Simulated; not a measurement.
```
! title: Magnetic state of Cr4InCuSe8 from several starts
! method: PBE with U = 3.5 eV on Cr d and U = 6 eV on Cu d; plane-wave spin-polarised DFT, collinear, default PAW files, self-consistent single point (and 2 further levels or steps)
! program: unnamed code
! settings of one run: cutoff 420 eV, 4×4×4 k-mesh, Fermi-Dirac occupations, smearing width 0.05 eV, start orbitals atoms
! cost: 6 runs, 47 min in all on 4 threads of Arm Neoverse V2, shared host (the runs of this entry)
! notes: The run is spin-polarised, with a total moment of 12.00 μB a cell. Functional: PBE with U = 3.5 eV on Cr d and U = 6 eV on Cu d. The cell is a computed entry of a database, at its computed volume; whether it is the phase that this substance takes at low temperature was not checked, so the results belong to this structure alone.
! lowest state found: ferromagnetic (initial ferro +++++)
! largest site moment in that state: 3.16 μB
! net moment a cell in that state: 12 μB
! next state: ferrimagnetic, 47.4 meV a magnetic atom higher
CELL_PARAMETERS angstrom
0.00000 5.31938 5.31938
5.31938 0.00000 5.31938
5.31938 5.31938 0.00000
ATOMIC_POSITIONS crystal
Cr 0.86133 0.37956 0.37956
Cr 0.37956 0.37956 0.86133
Cr 0.37956 0.37956 0.37956
Cr 0.37956 0.86133 0.37956
In 0.00000 0.00000 0.00000
Cu 0.75000 0.75000 0.75000
Se 0.61693 0.14922 0.61693
Se 0.13913 0.13913 0.13913
Se 0.13913 0.13913 0.58260
Se 0.13913 0.58260 0.13913
Se 0.14922 0.61693 0.61693
Se 0.61693 0.61693 0.61693
Se 0.58260 0.13913 0.13913
Se 0.61693 0.61693 0.14922
```

[Logs and program files are shortened in this print: banners, set-up blocks, solver, clock and traceback lines can be left out without a mark of their own.]

[Logs are printed without paths, hosts, clocks, repeated set-up lines and the standing remarks that a program may print on its own settings, such as how far it seeks lower states.]

[Hosts, paths, dates, database ids (printed as entryN), source tags and the programs' standing remarks are cut or masked in the printed files.]

[Where a cell is said to come from a database of computed structures, the database is the Materials Project.]
